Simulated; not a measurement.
# Levels of theory for the phonons of Sb (Pm-3m, 1 atom in the cell), part 2 of 2

Wanted: the same phonon run on Sb (Pm-3m, 1 atom in the cell) at several levels of theory.

DFT PBEsol, scalar-relativistic, plane waves, PAW (the session's first sound run).

So far. Step 4 (Tight relaxation): The forces vanish by symmetry and the pressure is 0.000 GPa, within the tolerances set. The cell now holds 28.68 Å³/atom.

This is not the structure that Sb takes at ambient pressure and room temperature (space group No. 166); it is a model or a phase of other conditions.

## 5. Phonons at this level, cutoff 420 eV, level PBEsol, PAW

Phonons at the base level, against which the other rungs are read.

File input.yaml:

```yaml
crystal:
  lattice:
    - [3.0611131384, 0.0, 0.0]
    - [0.0, 3.0611131384, 0.0]
    - [0.0, 0.0, 3.0611131384]
  atoms:
    - { symbol: Sb, position: [0.0, 0.0, 0.0] }
kpoints:
  mp_grid: { grid: [12, 12, 12] }
hamiltonian:
  xc: pbesol
scf:
  occupations: { method: methfessel_paxton, width: 0.15 }
output:
  eigenvalues: true
phonons:
  method: dfpt
  qmesh: [4, 4, 4]
  temperatures: { t_max: 1000, t_step: 50 }
  qpath:
    path:
      - [[0.0, 0.0, 0.0], [0.0, 0.5, 0.0], [0.5, 0.5, 0.0], [0.0, 0.0, 0.0], [0.5, 0.5, 0.5], [0.0, 0.5, 0.0]]
      - [[0.5, 0.5, 0.5], [0.5, 0.5, 0.0]]
    npoints: 10
```

Launch:

```console
dft run input.yaml --threads 4 --pin off --max-ram 7168MiB --backend cpu --events-out ev --progress --plain --runs-dir out
```

Numbers of over 12 decimals in the logs are rounded to 6 here.

What it wrote:

```text
[...]
Crystal: 1 atoms, lattice volume = 28.684 Å³
Basis set: ecut = 420 eV, 587 PW (Γ), exchange–correlation on 48×48×48 points (8 copies of the dense FFT grid, shifted against one another)
Bands: 12, of which v1, the nominal top of the filled ones, is band 8 counted from 1 (7 counted from 0)
Symmetry: 48 space group operations
k-points: 84 of 1728
[...]
SCF iter   1: F=—  HF=-6408.044797 eV  |F-HF|=—  |Δ(HF+E_count)|=         —  Δρ=2.26e-3  dr2=1.01e-3  ethr=1.77e-3  ⟨swp⟩=5.1  Hψ=5847  notcnv=0
[...]
SCF iter   8: F=-6408.043294 eV  HF=-6408.043294 eV  |F-HF|=7.28e-12  |Δ(HF+E_count)|=  5.55e-11  S|Δr|=    0.00e0  Δρ=1.60e-7  dr2=3.74e-12  ethr=1.00e-12  ⟨swp⟩=7.3  Hψ=4643  notcnv=0
SCF 1 converged in 8 iterations: F = -6408.043294 eV  dr2 = 3.74e-12
[...]
NSCF: frozen V_eff on 84 k-points
[...]
DFPT response loops at q = (0, 0, 0) (fractional): preconditioner auto → Kerker (q_TF=auto, 2.449 Å⁻¹) (partly filled bands, converged f_vac=0.000); β = 1.00, the filter's whole step (`scf.mixing.beta` (0.50) is not read by the response loops under this deck's `scf.mixing.preconditioner`; to damp them name `kerker` or `kerker_dos`, under which they read `scf.mixing.beta`, and type it under 1.00, their step now; both keys bind the ground state too); Broyden in place of MSR1
[...]
SCF converged after 8 iterations
[...]
Free energy (F): -6408.043294 eV
[...]
Internal energy: -6408.042788 eV  (E = F + TS)
E sigma→0 (E₀):  -6408.043167 eV
Entropy (-TS):   -0.000506 eV (-0.506 meV/atom)
Fermi energy:    10.526629 eV
[...]
--- Band table (eV; the first three rows and the last of 84) ---
  k-point 0: bands = [... 4 lower, -18.5385, -2.2814, 13.7875, 13.7875, 13.7875, 17.6176, 17.6176, 18.8010]
  k-point 1: bands = [... 4 lower, -18.5382, -2.1764, 12.5210, 13.8923, 13.8923, 17.7041, 18.2851, 19.6633]
  k-point 2: bands = [... 4 lower, -18.5375, -1.8647, 10.4059, 14.1958, 14.1958, 17.9630, 18.6972, 22.1402]
  k-point 83: bands = [... 4 lower, -18.4563, 6.0880, 8.7460, 8.7460, 8.7460, 15.2470, 15.2470, 15.2470]
--- Phonons (Γ-DFPT): 1 representative perturbation + reference (Σ response iterations 2) ---
  ASR residual: 1.907e-5 → 0.000e0 eV/Å²; symmetrization residual: 1.213e-11 eV/Å²
  ASR residual per site (eV/Å²): 1.91e-5
  Γ frequencies (cm⁻¹): 0.00 0.00 0.00
--- Phonons (arbitrary-q DFPT): 10 irreducible q on the 4×4×4 mesh ---
  q = [0.0000, 0.0000, 0.0000] (star 1, of the zone-centre solve; hermiticity 5.34e-9, symmetrization 6.36e-7): 0.00 0.00 0.00
  q = [0.0000, 0.0000, 0.2500] (star 6, 2 solved perturbations in 924 linear systems a pass and spin channel, the states on 588 of 1728 k-point pairs; hermiticity 2.78e-14, symmetrization 2.41e-12): 29.85 29.85 96.12
[...]
q = [0.0000, 0.2500, -0.5000] (star 12, 3 solved perturbations on 588 of 1728 k-point pairs; hermiticity 2.99e-13, symmetrization 9.33e-14): 46.62 84.25 109.29
[...]
q = [0.2500, 0.2500, 0.2500] (star 8, 1 solved perturbation on 936 of 1728 k-point pairs; hermiticity 4.35e-14, symmetrization 1.41e-12): 107.96 107.96 126.75
[...]
sum rule: each row above includes the acoustic sum rule's correction from the zone centre's row sums; it moved no ω² by more than (0.21 cm⁻¹)²
  mesh force constants: q→R imaginary residual 0.00e0; ASR residual 1.907e-5 → 0.000e0 eV/Å²; symmetrization residual 3.997e-15 eV/Å²
  interpolated dispersion: 62 rows × 3 modes
  density of states and harmonic sums: on the 20×20×20 q-mesh, interpolated from the force constants of a 4×4×4 supercell (no non-analytic term)
  largest difference from the sums on the solved wave vectors: F 1.71e-2 eV, S 1.82e-5 and C_V 3.44e-6 eV/K
  zero-point energy: 0.015364 eV/cell   skipped modes (ω ≤ 0): 55, of them read as no rigid motion or as one in doubt: 52 (1.061e-1 modes/cell left out, lowest -134.19 cm⁻¹)   left out of the sums: 3.55e-2 of the cell's modes: C_V's classical limit lies that fraction below 3 k_B per atom; for a crystal, a wire or a layer, F and S can be off by more, and a phonons.interpolated_qmesh denser along its periods is the remedy for the sampling
```

Wall time 52 s (4 threads of Arm Neoverse V2, shared host); peak memory 1.1 GiB; 3.3 min of CPU time.

The column dr2 measures how far the density is from self-consistency, as an energy; F and HF (Harris–Foulkes) agree once it is small.

This step gave:

- sum-rule residual before enforcement: 1.91e-5 eV/Å²
- lowest frequency on the path: -134.2 cm⁻¹
- highest frequency on the path or at a solved wavevector: 126.8 cm⁻¹
- lowest mode on the q mesh (acoustic modes at Γ apart): -134.2 cm⁻¹

Interpolated from a 4×4×4 q mesh. The phonon branches at the labelled points (cm⁻¹):

```csv
point,branch 1,branch 2,branch 3
Γ,0,0,0
halfway,30,30,96
X,35,35,102
halfway,47,84,109
M,46,85,85
halfway,43,99,118
Γ,0,0,0
halfway,108,108,127
R,-134,-134,-134
halfway,72,106,116
X,35,35,102
jump to R,-134,-134,-134
halfway,47,47,106
M,46,85,85
```

The phonon branches as a text plot (rows in cm⁻¹):

```
    121 |                  ***         ****
    110 |           **    *   *         *          ***       *
    100 |   ****** *  *  *****       *** **        * *  **    *
     89 |         **  ****    **           *          **      ***
     78 |           **               **    *        **      *  *
     67 |  *                   *    *             *    *
     56 |                       *   *             **            *
     45 | *      *************  *                       *    *
     34 |   ******            ** * *                     *
     23 |* *                    ** *
     13 |**                      *
      2 |                         *
     -9 |
    -20 |
    -31 |                                                  *
    -42 |                                   *     *
    -53 |                                   *               *
    -64 |
    -74 |                                        *
    -85 |                                                  *
    -96 |                                        *
   -107 |
   -118 |                                    *  *
   -129 |                                     ***         *
         Γ      X      M          Γ            R        X|R     M
```

Acoustic zeros apart, the lowest mode solved is imaginary, 134.2i cm⁻¹, so the energy falls along it.

## 6. Relaxation at the next level, cutoff 420 eV, level LDA, PAW

LDA is the simplest rung. It overbinds, so a smaller cell is to be expected. The cell is relaxed at this level first, starting from the base cell; the level goes from PBEsol, PAW to LDA, PAW.

This step: DFT LDA, scalar-relativistic, plane waves, PAW.

input.yaml, the sections that differ from step 5:

```yaml
hamiltonian:
  xc: lda
output:
  forces: true
  stress: true
  eigenvalues: true
relax:
  adjacent_minimum: "off"
  f_tol: 0.001
  max_steps: 60
  cell: { stress_tol: 0.01 }
# crystal, kpoints, scf: as in step 5
# phonons: removed
```

What it wrote:

```text
[...]
Crystal: 1 atoms, lattice volume = 28.684 Å³
Basis set: ecut = 420 eV, 587 PW (Γ)
Bands: 12, of which v1, the nominal top of the filled ones, is band 8 counted from 1 (7 counted from 0)
Symmetry: 48 space group operations
[...]
k-points: 84 of 1728
[...]
k-point 2: bands = [... 4 lower, -18.3667, -1.8971, 10.5429, 14.3661, 14.3661, 18.2458, 18.9921, 22.4619]
  k-point 83: bands = [... 4 lower, -18.2820, 6.2066, 8.8493, 8.8493, 8.8493, 15.4703, 15.4703, 15.4703]
--- Relaxed structure (4 steps of the walk, 4 accepted, 1 SCFs on fresh bases) ---
[...]
cell:  # Å, volume = 28.1149 Å³
    - [3.040737, 0, 0]
    - [0, 3.040737, 0.0]
    - [0, 0.0, 3.040737]
  atoms:
    - { symbol: Sb, position: [0.0, 0.0, 0.0] }
[key lines of the parts left out:]
SCF converged after 7 iterations
Free energy (F): -6335.779088 eV
Fermi energy:    10.669303 eV
P = ⅓ Tr σ = 0.0014 GPa (0.014 kbar)
```

The job ended after 2.4 s (4 threads; peak memory 0.31 GiB).

Step by step:

```csv
step,energy less that of the first step (eV),largest force component (eV/Å),pressure (GPa),volume (Å³)
1,0.0000,0.0000,-1.21,28.68
2,-0.0017,0.0000,0.71,27.80
3,-0.0023,0.0000,-0.02,28.12
4,-0.0023,0.0000,0.00,28.11
5*,-0.0022,0.0000,0.00,28.11
```

Relaxation steps marked * repeat the geometry before them on a plane-wave basis chosen anew for their cell, so energy and pressure can jump there.

```csv
"conventional cell, symmetrised",before,after,change
a (Å),3.061,3.041,-0.7 %
b (Å),3.061,3.041,-0.7 %
c (Å),3.061,3.041,-0.7 %
volume (Å³/atom),28.68,28.11,-2.0 %
```

The relaxed structure:

```
Sb
1.0
     3.04074    0.00000    0.00000
     0.00000    3.04074    0.00000
     0.00000    0.00000    3.04074
Sb
1
Direct
  0.00000 0.00000 0.00000
```

This step gave:

```
pressure        : 0.001358 GPa
volume per atom : 28.11 Å³
```

The volume is 28.11 Å³/atom, -2.0 % against the base level.

The cell shrank by 2.0 % in volume.

## 7. Phonons at this level, cutoff 420 eV, level LDA, PAW

Phonons at this level's own cell.

input.yaml, the sections that differ from step 6:

```yaml
crystal:
  lattice:
    - [3.0407365656, 0.0, 0.0]
    - [0.0, 3.0407365656, 0.0]
    - [0.0, 0.0, 3.0407365656]
  atoms:
    - { symbol: Sb, position: [0.0, 0.0, 0.0] }
output:
  eigenvalues: true
phonons:
  method: dfpt
  qmesh: [4, 4, 4]
  temperatures: { t_max: 1000, t_step: 50 }
  qpath:
    path:
      - [[0.0, 0.0, 0.0], [0.0, 0.5, 0.0], [0.5, 0.5, 0.0], [0.0, 0.0, 0.0], [0.5, 0.5, 0.5], [0.0, 0.5, 0.0]]
      - [[0.5, 0.5, 0.5], [0.5, 0.5, 0.0]]
    npoints: 10
# kpoints, hamiltonian, scf: as in step 6
# relax: removed
```

What it wrote:

```text
[...]
Crystal: 1 atoms, lattice volume = 28.115 Å³
Basis set: ecut = 420 eV, 515 PW (Γ), exchange–correlation on 48×48×48 points (8 copies of the dense FFT grid, shifted against one another)
Bands: 12, of which v1, the nominal top of the filled ones, is band 8 counted from 1 (7 counted from 0)
Symmetry: 48 space group operations
k-points: 84 of 1728
[...]
k-point 83: bands = [... 4 lower, -18.2820, 6.2066, 8.8493, 8.8493, 8.8493, 15.4703, 15.4703, 15.4703]
[...]
ASR residual: 4.800e-5 → 0.000e0 eV/Å²; symmetrization residual: 7.276e-12 eV/Å²
  ASR residual per site (eV/Å²): 4.80e-5
  Γ frequencies (cm⁻¹): 0.00 0.00 0.00
--- Phonons (arbitrary-q DFPT): 10 irreducible q on the 4×4×4 mesh ---
[...]
interpolated dispersion: 62 rows × 3 modes
[...]
[key lines of the parts left out:]
SCF converged after 8 iterations
Free energy (F): -6335.779088 eV
Fermi energy:    10.669302 eV
```

Elapsed: 53 s, on 4 threads; peak memory 1 GiB.

The highest frequency on the path or at a solved wavevector is 129.4 cm⁻¹, +2.7 cm⁻¹ against the base run, at a volume -2.0 % from the base. Acoustic zeros apart, the lowest mode solved is imaginary, 134.0i cm⁻¹, so the energy falls along it.

## 8. Relaxation at the next level, cutoff 1088.46 eV, level BLYP, NC

BLYP is a GGA built for molecules and tends to give solids large cells. Norm-conserving potentials are used, which need a higher cutoff. The cell is relaxed at this level first, starting from the base cell; the level goes from PBEsol, PAW to BLYP, NC, with a cutoff of 1088 eV. More than one thing changes, so a shift can't be laid on one alone.

This step: DFT BLYP, scalar-relativistic, plane waves, norm-conserving pseudopotentials.

input.yaml, the sections that differ from step 7:

```yaml
crystal:
  lattice:
    - [3.0611131384, 0.0, 0.0]
    - [0.0, 3.0611131384, 0.0]
    - [0.0, 0.0, 3.0611131384]
  atoms:
    - { symbol: Sb, position: [0.0, 0.0, 0.0] }
hamiltonian:
  xc: blyp
  pseudopotentials: { kind: nc }
output:
  forces: true
  stress: true
  eigenvalues: true
relax:
  adjacent_minimum: "off"
  f_tol: 0.001
  max_steps: 60
  cell: { stress_tol: 0.01 }
# kpoints, scf: as in step 7
# phonons: removed
```

What it wrote:

```text
[...]
Crystal: 1 atoms, lattice volume = 28.684 Å³
Basis set: ecut = 1088.45545 eV, 2325 PW (Γ), exchange–correlation on 72×72×72 points (8 copies of the dense FFT grid, shifted against one another)
Bands: 12, of which v1, the nominal top of the filled ones, is band 8 counted from 1 (7 counted from 0)
Symmetry: 48 space group operations
[...]
k-points: 84 of 1728
[...]
k-point 2: bands = [... 4 lower, -19.6049, -2.1254, 9.3776, 12.5479, 12.5479, 16.7890, 17.3556, 20.3164]
  k-point 83: bands = [... 4 lower, -19.5499, 3.9687, 7.7981, 7.7981, 7.7981, 14.5526, 14.5526, 14.5526]
--- Relaxed structure (7 steps of the walk, 7 accepted, 3 SCFs on fresh bases) ---
[...]
cell:  # Å, volume = 32.8040 Å³
    - [3.201170, 0, 0.0]
    - [0, 3.201170, 0.0]
    - [0, 0.0, 3.201170]
  atoms:
    - { symbol: Sb, position: [0.0, 0.0, 0.0] }
[key lines of the parts left out:]
SCF converged after 3 iterations
Free energy (F): -2575.317981 eV
Fermi energy:    9.310385 eV
P = ⅓ Tr σ = 0.0003 GPa (0.003 kbar)
```

Wall time 20 s (4 threads); peak memory 0.4 GiB; 76 s of CPU time.

Relaxation path:

```csv
step,energy less that of the first step (eV),largest force component (eV/Å),pressure (GPa),volume (Å³)
1,0.0000,0.0000,7.60,28.68
2,-0.0769,0.0000,-1.29,33.09
3,-0.0801,0.0000,-0.05,32.37
4,-0.0801,0.0000,0.00,32.34
5*,-0.0858,0.0000,0.62,32.34
6,-0.0866,0.0000,0.14,32.69
7,-0.0866,0.0000,0.00,32.80
8*,-0.0867,0.0000,0.01,32.80
9,-0.0867,0.0000,0.00,32.80
10*,-0.0867,0.0000,0.00,32.80
```

Relaxation steps marked * repeat the geometry before them on a plane-wave basis chosen anew for their cell, so energy and pressure can jump there.

```csv
"conventional cell, symmetrised",before,after,change
a (Å),3.061,3.201,+4.6 %
b (Å),3.061,3.201,+4.6 %
c (Å),3.061,3.201,+4.6 %
volume (Å³/atom),28.68,32.80,+14.4 %
```

Final coordinates:

```xyz
1
Lattice="3.2012 0.0000 0.0000 0.0000 3.2012 0.0000 0.0000 0.0000 3.2012" Properties=species:S:1:pos:R:3 pbc="T T T"
Sb    0.0000    0.0000    0.0000
```

Numbers from this step:

| Quantity | Value |
| --- | --- |
| pressure | 2.79e-4 GPa |
| volume per atom | 32.80 Å³ |

The volume is 32.80 Å³/atom, +14.4 % against the base level.

The cell grew by 14.4 % in volume.

## 9. Phonons at this level, cutoff 1088.46 eV, level BLYP, NC

Phonons at this level's own cell.

input.yaml, the sections that differ from step 8:

```yaml
crystal:
  lattice:
    - [3.2011701609, 0.0, 0.0]
    - [0.0, 3.2011701609, 0.0]
    - [0.0, 0.0, 3.2011701609]
  atoms:
    - { symbol: Sb, position: [0.0, 0.0, 0.0] }
output:
  eigenvalues: true
phonons:
  method: dfpt
  qmesh: [4, 4, 4]
  temperatures: { t_max: 1000, t_step: 50 }
  qpath:
    path:
      - [[0.0, 0.0, 0.0], [0.0, 0.5, 0.0], [0.5, 0.5, 0.0], [0.0, 0.0, 0.0], [0.5, 0.5, 0.5], [0.0, 0.5, 0.0]]
      - [[0.5, 0.5, 0.5], [0.5, 0.5, 0.0]]
    npoints: 10
# kpoints, hamiltonian, scf: as in step 8
# relax: removed
```

What it wrote:

```text
[...]
Crystal: 1 atoms, lattice volume = 32.804 Å³
Basis set: ecut = 1088.45545 eV, 2721 PW (Γ), exchange–correlation on 72×72×72 points (8 copies of the dense FFT grid, shifted against one another)
Bands: 12, of which v1, the nominal top of the filled ones, is band 8 counted from 1 (7 counted from 0)
Symmetry: 48 space group operations
k-points: 84 of 1728
[...]
k-point 83: bands = [... 4 lower, -19.5499, 3.9687, 7.7981, 7.7981, 7.7981, 14.5526, 14.5526, 14.5526]
[...]
ASR residual: 1.512e-4 → 0.000e0 eV/Å²; symmetrization residual: 8.132e-20 eV/Å²
  ASR residual per site (eV/Å²): 1.51e-4
  Γ frequencies (cm⁻¹): 0.00 0.00 0.00
--- Phonons (arbitrary-q DFPT): 10 irreducible q on the 4×4×4 mesh ---
[...]
interpolated dispersion: 62 rows × 3 modes
[...]
[key lines of the parts left out:]
SCF converged after 9 iterations
Free energy (F): -2575.317981 eV
Fermi energy:    9.310385 eV
```

Elapsed: 3 min, on 4 threads; peak memory 2.8 GiB; 12 min of CPU time.

Interpolated from a 4×4×4 q mesh. The phonon branches at the labelled points (cm⁻¹):

```csv
point,branch 1,branch 2,branch 3
Γ,0,0,0
halfway,33,33,87
X,-68,39,39
halfway,-52,52,89
M,-73,-73,52
halfway,47,77,100
Γ,0,0,0
halfway,90,90,109
R,-170,-170,-170
halfway,-92,82,96
X,-68,39,39
jump to R,-170,-170,-170
halfway,-92,-92,91
M,-73,-73,52
```

The phonon branches as a text plot (rows in cm⁻¹):

```
    104 |                    *         **                     *
     92 |   *      *       ** *      ******         ***      *
     80 |    *    * *        ***                    ***        *
     69 |  *              ***  *    ***  **        *   *        *
     57 | *   *     *********   *   *              *
     45 |        *** *    *  ** *                       *
     34 |*  *****              * * *                     *  *
     22 |  *                    ** *
     10 |**                      *         *
     -1 |                *        *
    -13 |
    -25 |
    -36 |             *  *
    -48 |          *                       *
    -60 |      *  * **  *                         *    **
    -71 |       **    **                          *   *  *    ***
    -83 |                                            *
    -95 |                                           *      * *
   -106 |                                   *      *
   -118 |                                        **         *
   -130 |
   -141 |                                        *         *
   -153 |                                    *  *
   -165 |                                     ***         *
         Γ      X      M          Γ            R        X|R     M
```

The highest frequency on the path or at a solved wavevector is 109.4 cm⁻¹, -17.3 cm⁻¹ against the base run, at a volume +14.4 % from the base. Acoustic zeros apart, the lowest mode solved is imaginary, 170.4i cm⁻¹, so the energy falls along it.

## 10. The series together

Times are for 4 threads of Arm Neoverse V2, shared host. The series side by side:

```csv
no.,level,highest frequency on the path or at a solved wavevector (cm⁻¹),volume per atom (Å³),lowest mode on the q mesh (acoustic modes at Γ apart) (cm⁻¹),time,memory (GiB)
1,"PBEsol, PAW",126.8,28.68,-134.2,52 s,1.1
2,"LDA, PAW",129.4,28.11,-134.0,53 s,1.0
3,"BLYP, NC",109.4,32.80,-170.4,3 min,2.8
```

The runs together. The phonon density of states by wavenumber; read off at these points; values in 1/cm⁻¹/cell:

```csv
wavenumber (cm⁻¹),"PBEsol, PAW","LDA, PAW","BLYP, NC"
-132,4.0e-5,3.0e-5,0.00152
-122,4.7e-4,4.5e-4,0.00189
-108,7.6e-4,7.3e-4,0.00271
-98,8.6e-4,8.3e-4,0.00349
-82,9.8e-4,9.4e-4,0.00546
-72,9.3e-4,8.9e-4,0.0077
-58,8.8e-4,8.1e-4,0.0132
-48,8.6e-4,8.0e-4,0.00819
-32,7.5e-4,7.4e-4,0.00531
-22,7.4e-4,7.1e-4,0.00424
-8,7.8e-4,7.5e-4,0.00368
2,8.4e-4,8.1e-4,0.00365
18,0.00178,0.00169,0.0044
28,0.00395,0.00363,0.00615
42,0.0158,0.0140,0.0168
52,0.0219,0.0231,0.0298
68,0.0201,0.0192,0.0289
78,0.027,0.0230,0.0358
92,0.0477,0.0497,0.0380
102,0.0620,0.0588,0.0149
118,0.0264,0.0354,-
128,3.6e-4,0.00329,-
```

## 11. The ladder

All rungs together, with their cost.

Cost is the CPU time of the rung's last relaxation and its phonon run. Ladder, by row:

```csv
level,volume (Å³/atom),gap on mesh (eV),highest optical mode at Γ (cm⁻¹),"lowest solved mode, acoustic zeros apart (cm⁻¹)",highest frequency (cm⁻¹),zero-point energy (eV/cell),mean ε∞,core-minutes
"PBEsol, PAW",28.68,0,–,-134.2,126.8,–,–,3.4
"LDA, PAW",28.11,0,–,-134,129.4,–,–,3.5
"BLYP, NC",32.8,0,–,-170.4,109.4,–,–,13.2
```

## 12. Outcome

- highest frequency on the path or at a solved wavevector, PBEsol, PAW: 127 cm⁻¹
- highest frequency on the path or at a solved wavevector, LDA, PAW: 129 cm⁻¹
- highest frequency on the path or at a solved wavevector, BLYP, NC: 109 cm⁻¹

What this shows: Across the rungs the highest frequency on the path or at a solved wavevector spans 109 cm⁻¹ (BLYP, NC) to 129 cm⁻¹ (LDA, PAW), a spread of 15.8 % of the base value, while the cell spans 28.11 (LDA, PAW) to 32.80 Å³/atom (BLYP, NC). Rung by rung, a larger cell goes with a softer mode, which suggests that volume drives much of the spread. The structure has imaginary modes at every level. The phonon runs cost from 3.3 min (PBEsol, PAW) to 12 min (BLYP, NC) of CPU time. With no gap, or one that is small against the smearing, the frequencies hang on the k mesh and the smearing, most of all near Kohn anomalies. Spin-orbit coupling is left out, which can matter for the heavy elements here. A phonon run warned that its eigensolver left some bands unconverged in a pass. These are harmonic frequencies at zero temperature: anharmonic shifts, linewidths and thermal expansion are left out.

[Logs are printed without paths, hosts, clocks, repeated set-up lines and the standing remarks that a program may print on its own settings, such as how far it seeks lower states.]

[Hosts, paths, dates, database ids (printed as entryN), source tags and the programs' standing remarks are cut or masked in the printed files.]
